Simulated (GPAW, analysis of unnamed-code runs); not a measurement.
### A hop of Be in Be2C (Fm-3m), charge −2 (GPAW)

The cell holds 47 atoms: 31 Be and 16 C. Its edges and angles: a = 7.531 Å, b = 7.531 Å, c = 7.531 Å, α = 109.5°, β = 109.5°, γ = 109.5°. It derives from Be2C (space group Fm-3m). Nearest the centre at fractional (0.250, 0.625, 0.625): Be23 at 0.93 Å, C43 at 1.63 Å, C34 at 1.63 Å, Be11 at 2.29 Å, Be8 at 2.29 Å, Be3 at 2.29 Å, Be4 at 2.29 Å, Be26 at 2.42 Å. The cell carries charge −2.

| Quantity | Value |
| --- | --- |
| method | GPAW plane-wave PAW DFT, PBE; relaxation of all atoms of a defect supercell at fixed charge in a uniform background (and 1 further level or step) |
| program | GPAW 26.7.0 |
| settings of one run | twin task dn-c22422eefc4123ae, mode pw, nbands 72, convergence density: 1e-05, forces: 0.001, cutoff 520 eV, k points zone centre |
| cost | 3 runs, 3.6 min in all on 8 MPI ranks of Arm Neoverse V2, shared host (the runs of this entry) |
| notes | The cell carries charge −2 in a uniform background. Limits: sampling at the zone centre alone can move energies of charged and open-shell states by tenths of an eV or more in cells of this size; periodic copies of the defect are only 7.5 Å apart. |
| barrier forward | 0.73 eV |
| barrier backward | 0.73 eV |
| end less start | 0.00 eV |
| hop length | 1.85 Å |
| band iterations, as the log counts them | 7 |

The top of the band lies 0.73 eV above the start and 0.73 eV above the end, which are alike in energy and neighbours. With an assumed prefactor of 1e13 per second it gives one hop a second along this one path at about 280 K; whether such hops link up through the crystal wasn't checked.

## A hop of Be in Be2C (Fm-3m), charge 0 (GPAW)

The cell holds 47 atoms: 31 Be and 16 C. Cell: a = 7.531 Å, b = 7.531 Å, c = 7.531 Å, α = 109.5°, β = 109.5°, γ = 109.5°. It derives from Be2C (space group Fm-3m). Nearest the centre at fractional (0.250, 0.625, 0.625): Be23 at 0.89 Å, C34 at 1.62 Å, C43 at 1.62 Å, Be3 at 2.26 Å, Be11 at 2.26 Å, Be4 at 2.33 Å, Be8 at 2.33 Å, Be18 at 2.41 Å.

| Item | Value |
| --- | --- |
| method | GPAW plane-wave PAW DFT, PBE; relaxation of all atoms of a defect supercell (and 1 further level or step) |
| program | GPAW 26.7.0 |
| settings of one run | twin task dn-c22422eefc4123ae, mode pw, nbands 71, convergence density: 1e-05, forces: 0.001, cutoff 520 eV, k points zone centre |
| cost | 3 runs, 4.1 min in all on 8 MPI ranks of Arm Neoverse V2, shared host (the runs of this entry) |
| barrier forward | 0.60 eV |
| barrier backward | 0.60 eV |
| end less start | 0.00 eV |
| hop length | 1.76 Å |
| band iterations, as the log counts them | 8 |

The top of the band lies 0.60 eV above the start and 0.60 eV above the end, which are alike in energy and neighbours. With an assumed prefactor of 1e13 per second it gives one hop a second along this one path at about 230 K; whether such hops link up through the crystal wasn't checked.

[Hosts, paths, dates, database ids (printed as entryN), source tags and the programs' standing remarks are cut or masked in the printed files.]
